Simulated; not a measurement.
# Monolayer DyClO: surface electronic structure, part 3 of 4

Aim: the bands that angle-resolved photoemission would see on monolayer DyClO, and the vacuum level. Spin–orbit coupling is left out of the bands unless a step names it.

DFT, LDA+U, plane-wave PAW, default files, scalar-relativistic.

So far, gap on the k-mesh (eV): step 2 (the crystal that the slab is cut from) 3.67.

In doubt: a part-filled 4f shell, where there is one, can sit in one of many states, so energies may not be the lowest and differences between runs may mislead.

## Step 4: Bands by layer (continued)

A(k,E), middle over k along the path and E. Zero: valence-band maximum.

Ten even steps from '0' (0.1 eV⁻¹) to '9' (8.2 eV⁻¹), each cell a mean:
```
111111122211111222222111111111
000001222333333322221100000000
112232222222222222222222222211
999998888888888888888899999999
554443333333333333333333444455
000000000000000000000000000000
000000000000000000000000000000
000000000000000000000000000000
000000000000000000000000000000
000000000000000000000000000000
000000000000000000000000000000
000001122222222222110000000000
445554433333233233345666666544
665443222211111222223333334566
444433443322222334444444444554
555666555556665555567888876545
444456778889999887654322234444
222222222333333332222100001222
000000000000000000001122211000
111111111111111111111111111111
444444444445555444444444444444
777777888888888888877777777777
```
Columns: k along the path (Å⁻¹) from 0 to 2.62; rows upwards: E (eV) from -5.78 to 6.27.

Peaks of A(k,E) at the labelled points: for each region the eleven nearest the zero at most, each over 6 % of that point's highest, and the highest may be left out; weight and spread sum the levels within three half widths or 0.3 eV, so near peaks share levels. Peaks of the spectral function, the first 40 of 99 rows:

```
point  weight on  E (eV)  A (1/eV)  weight near the peak  rms spread of levels (eV)
    K      total   -3.06     12.56                     4                      0.029
    K      total    -2.7     6.018                     2                      0.087
    K      total   -2.52     6.629                     4                      0.177
    K      total   -2.18     14.42                     6                      0.104
    K      total   -1.84      10.6                     6                      0.198
    K      total   -1.42     15.11                     8                      0.125
    K      total    -1.3     14.49                     7                       0.11
    K      total   -0.92     12.95                     4                       0.04
    K      total   -0.42     6.729                     2                      0.031
    K      total       4      13.2                     7                      0.109
    K      total     4.2     14.25                     9                       0.17
    K        top   -4.82     1.802                 0.572                      0.025
    K        top   -3.06     3.016                 0.973                      0.029
    K        top   -2.18      4.54                  1.85                      0.095
    K        top   -1.84     2.706                 1.777                      0.199
    K        top   -1.58     4.517                 2.524                      0.157
    K        top   -1.46     4.712                 2.474                      0.122
    K        top   -0.92     3.173                 0.996                       0.04
    K        top   -0.44     0.495                 0.088                      0.031
    K        top       4     1.735                 0.889                      0.108
    K        top     4.2     1.776                 1.142                      0.171
    K        top    4.52     1.524                 0.697                      0.124
    K     middle   -3.08     6.427                 2.015                      0.029
    K     middle    -2.7     4.492                 1.801                      0.087
    K     middle   -2.54     4.629                 2.494                      0.164
    K     middle   -2.16     5.159                 2.166                      0.114
    K     middle   -1.84     4.801                 2.243                      0.156
    K     middle   -1.28      7.41                  3.26                      0.138
    K     middle   -0.92     6.455                 1.964                      0.039
    K     middle   -0.42     5.674                 1.802                      0.031
    K     middle       4     9.131                   4.9                      0.109
    K     middle     4.2     10.04                 6.302                       0.17
    K     middle    4.52     7.784                 3.353                      0.119
    Γ      total    -4.9     11.09                     4                      0.048
    Γ      total   -3.02     15.28                     6                      0.083
    Γ      total    -2.7     10.49                     7                       0.21
    Γ      total   -2.42     11.35                     6                      0.183
    Γ      total   -2.02     11.75                     5                      0.099
    Γ      total   -1.34     6.899                     2                      0.026
    Γ      total   -0.44      18.1                     9                      0.108
```

The DOS has structure finer than the step of the table below, so its rows give means over 1 eV, whole bins alone (the curve runs from -23.7 to 5.15 eV). Peaks (eV: height): total -5.9: 22.4, -4.9: 16.0, 4.1: 15.7, 4.5: 15.5; Dy 4f -5.9: 22.1, -4.9: 15.7, 4.1: 14.9, 4.5: 14.3; Cl 3p -1.1: 7.01; O 2p -2.6: 5.95, -0.8: 5.51; Dy 5d -15.1: 0.750, -13.0: 1.25, -2.6: 2.32, 5.0: 1.55.

The DOS by E, zero at the valence-band maximum; means over each step; 7 of 10 lines; values in states/eV/cell:

```
E (eV)   total    Dy 4f    Cl 3p     O 2p    Dy 5d    Cl 3s    Dy 6s
   -23       0        0        0        0        0        0        0
   -22    1.66  0.00195  0.00863   0.0125   0.0506  0.00595   0.0198
   -21    5.30  0.00251   0.0215   0.0740   0.0728   0.0146   0.0272
   -20    3.43  0.00157   0.0171   0.0677   0.0617   0.0183   0.0214
   -19    1.61   2.1e-4  0.00658   0.0239  0.00759  0.00329  0.00261
   -18       0        0        0        0        0        0        0
   -17       0        0        0        0        0        0        0
   -16   0.266  0.00556   2.4e-4   1.1e-4   0.0275  0.00285   0.0278
   -15    3.65   0.0433  0.00252  0.00220    0.451   0.0303    0.146
   -14  0.0823   5.4e-4   4.9e-5   3.0e-5   0.0104   5.5e-4  0.00129
   -13    4.00   0.0173  0.00356  0.00262    0.346     3.37    0.116
   -12  7.5e-5        0        0        0   6.5e-6   6.3e-5        0
   -11       0        0        0        0        0        0        0
   -10       0        0        0        0        0        0        0
    -9       0        0        0        0        0        0        0
    -8       0        0        0        0        0        0        0
    -7       0        0        0        0        0        0        0
    -6    9.07     8.93   0.0103   0.0514   0.0154  0.00663  0.00393
    -5    4.92     4.85  0.00898   0.0319  0.00892  0.00227  0.00415
    -4   0.591   0.0240    0.117    0.255    0.142  0.00324   0.0405
    -3    5.90    0.347     1.26     2.80     1.18   0.0403    0.153
    -2    10.2     3.35     3.38     2.23    0.938   0.0391    0.132
    -1    9.16    0.444     5.03     3.05    0.429   0.0146   0.0461
     0    2.12    0.116    0.781     1.13   0.0535  0.00124  0.00651
     1       0        0        0        0        0        0        0
     2       0        0        0        0        0        0        0
     3  3.6e-5   3.2e-5        0        0   2.8e-6        0        0
     4    8.02     7.43   0.0660    0.118    0.349  0.00297   0.0139
```

Sums over each group's atoms; a table of it gives point samples, which can step over narrow peaks. Table of DOS of the group by E, zero at the valence-band maximum; 7 of 18 lines; values in states/eV:

```
E (eV)  layer 2: Dy 4f  inner group: Dy 4f  layer 1: Cl 3p  other layers: Cl 3p  layer 3: O 2p  inner group: O 2p  layer 2: Dy 5d
   -22          4.1e-4              4.1e-4         0.00161              0.00161        0.00114            0.00114         0.00936
   -20          2.7e-4              2.7e-4         0.00174              0.00174        0.00907            0.00907          0.0121
   -18               0                   0               0                    0              0                  0               0
   -16          5.7e-5              5.7e-5               0                    0              0                  0          2.5e-4
   -14               0                   0               0                    0              0                  0               0
   -12               0                   0               0                    0              0                  0               0
   -10               0                   0               0                    0              0                  0               0
    -8               0                   0               0                    0              0                  0               0
    -6            6.05                6.05         0.00663              0.00663         0.0491             0.0491          0.0139
    -4          9.6e-4              9.6e-4         0.00688              0.00688         0.0141             0.0141         0.00889
    -2            2.71                2.71            1.72                 1.72          0.854              0.854           0.397
     0          0.0353              0.0353           0.201                0.201          0.306              0.306          0.0153
     2               0                   0               0                    0              0                  0               0
     4            4.76                4.76          0.0627               0.0627         0.0517             0.0517           0.201
```

Simulated valence spectra by photon energy, shown to 13 eV, since a deeper line would dwarf them at some energies; the 100 % can be that line's tail at the edge; this run's widths, added to any smearing of the DOS itself: Gaussian 0.1 eV, Lorentzian 0.05 eV plus 0.03 an eV of depth. Table of intensity by binding energy, zero at the valence-band maximum; values in % of the maximum within 13 eV:

```
binding energy (eV)  21.2 eV  40.8 eV  400 eV  1486.7 eV  5414.7 eV
               -1.0    0.598    0.715   0.192      0.208      0.394
               -0.5     1.13     1.28   0.281      0.299      0.531
                0.0     12.2     13.9    1.50       1.50       2.35
                0.5     70.8     76.3    7.43       7.35       11.5
                1.0     96.7     80.1    10.4       10.7       18.4
                1.5     52.2     40.7    10.9       11.4       17.1
                2.0     62.1     73.3    39.1       39.9       47.5
                2.5     81.8     96.8    13.4       14.9       26.6
                3.0     32.9     41.6    4.12       4.95       11.0
                3.5     17.2     21.6    2.73       3.21       6.83
                4.0     3.19     5.15    2.56       2.66       3.47
                4.5     1.67     9.12    12.1       12.1       12.5
                5.0     3.45     29.3    42.5       42.5       42.6
                5.5     4.27     41.7    61.9       61.9       62.0
                6.0     4.97     47.9    70.6       70.7       70.8
                6.5    0.607     4.60    6.34       6.38       6.75
                7.0    0.284     1.71    2.08       2.13       2.54
                7.5    0.189     1.03    1.07       1.12       1.58
                8.0    0.142    0.760   0.669      0.722       1.23
                8.5    0.113    0.641   0.466      0.527       1.10
                9.0   0.0932    0.594   0.352      0.422       1.08
                9.5   0.0785    0.595   0.283      0.367       1.14
               10.0   0.0674    0.643   0.242      0.346       1.28
               10.5   0.0585    0.751   0.224      0.357       1.54
               11.0   0.0514    0.970   0.228      0.413       2.01
               11.5        -     1.45   0.272      0.564       3.00
               12.0        -     2.80   0.435       1.02       5.71
               12.5        -     9.81    1.34       3.40       19.6
```

Maxima picked by a test of local sharpness, so broad peaks and shoulders can be missing; peaks within 0.45 eV of a curve's cut are left out. Valence peaks, by row:

```
photon energy (eV)  binding energy (eV)  height (% of the maximum within 13 eV)  main shell  its share (%)
              21.2                5.829                                   6.835       Dy 4f          82.49
              21.2                4.829                                   4.907       Dy 4f          72.59
              21.2                2.529                                   82.98        O 2p          42.48
              21.2                1.929                                   62.76       Cl 3p          67.18
              21.2                1.079                                     100       Cl 3p          76.44
              21.2               0.7288                                    98.7       Cl 3p          60.66
              40.8                20.98                                   65.25       Dy 5p          97.05
              40.8                19.58                                   58.17       Dy 5p          97.01
              40.8                14.98                                   11.33        O 2s          63.85
              40.8                12.98                                    39.4       Cl 3s          90.98
              40.8                5.829                                   67.38       Dy 4f          97.21
              40.8                4.829                                   43.21       Dy 4f          95.77
              40.8                2.529                                   98.93        O 2p          66.24
              40.8                1.929                                   73.78       Dy 4f          33.74
              40.8               0.7288                                     100        O 2p          66.34
               400                12.98                                   5.181       Cl 3s          91.31
               400                5.829                                     100       Dy 4f           99.9
               400                4.829                                   63.21       Dy 4f          99.86
               400                1.929                                   41.81       Dy 4f          90.81
               400                1.079                                   10.77       Cl 3p          53.56
              1487                20.98                                    17.7       Dy 5p          97.59
              1487                19.58                                   15.66       Dy 5p          98.28
              1487                14.98                                   5.527        O 2s          76.62
              1487                12.98                                    13.5       Cl 3s          91.81
              1487                5.829                                     100       Dy 4f           99.8
              1487                4.829                                   63.22       Dy 4f          99.75
              1487                1.929                                   42.64       Dy 4f          88.95
              1487                1.079                                   11.24       Cl 3p          52.51
              5415                20.98                                   198.2       Dy 5p          99.16
              5415                19.58                                   176.2       Dy 5p          99.38
              5415                14.98                                   22.51        O 2s          68.95
              5415                12.98                                   78.18       Cl 3s           93.4
              5415                5.829                                     100       Dy 4f             99
              5415                4.829                                   63.32       Dy 4f          98.79
              5415                1.929                                    50.3       Dy 4f          74.81
              5415                1.079                                   19.64       Cl 3p          56.37
```

The planar mean, electrostatic potential oscillates, so the rows of the table below give means over windows of 1 Å about each position, cut where the curve ends. Its maxima inside the range that stand out by 2 % of the span (Å: eV): 8.3: -0.982, 10.7: 3.30, 13.0: -0.982. Its minima: 7.7: -3.17, 9.5: -12.5, 11.8: -12.5, 13.6: -3.17.

From the valence-band maximum. The planar mean, electrostatic potential by z; means over each step:

```
z (Å)  planar mean, electrostatic potential (eV)
    0                                       7.93
    1                                       7.93
    2                                       7.93
    3                                       7.93
    4                                       7.93
    5                                       7.93
    6                                       7.68
    7                                       2.69
    8                                      -2.19
    9                                      -8.27
   10                                      -5.73
   11                                      -1.40
   12                                      -10.4
   13                                      -2.57
   14                                    -0.0985
   15                                       7.22
   16                                       7.91
   17                                       7.93
   18                                       7.93
   19                                       7.93
   20                                       7.93
   21                                       7.93
```

Run time: 86 s on 4 threads of AMD EPYC 9R45 (Zen 5), shared host (SCF, states at listed k-points, fields at the nuclei and DOS, LDA+U, spin-polarised, DyClO, 6 atoms, k-mesh 12×12×1, cutoff 420 eV).

(Part 3 of 4 ends here.)

[Logs are printed without paths, hosts, clocks, repeated set-up lines and the standing remarks that a program may print on its own settings, such as how far it seeks lower states.]

[Hosts, paths, dates, database ids (printed as entryN), source tags and the programs' standing remarks are cut or masked in the printed files.]

[Maps of the electrostatic potential energy from the program leave out the sawtooth potential of an applied field or a dipole correction, so their vacuum need not be flat; work functions include it.]
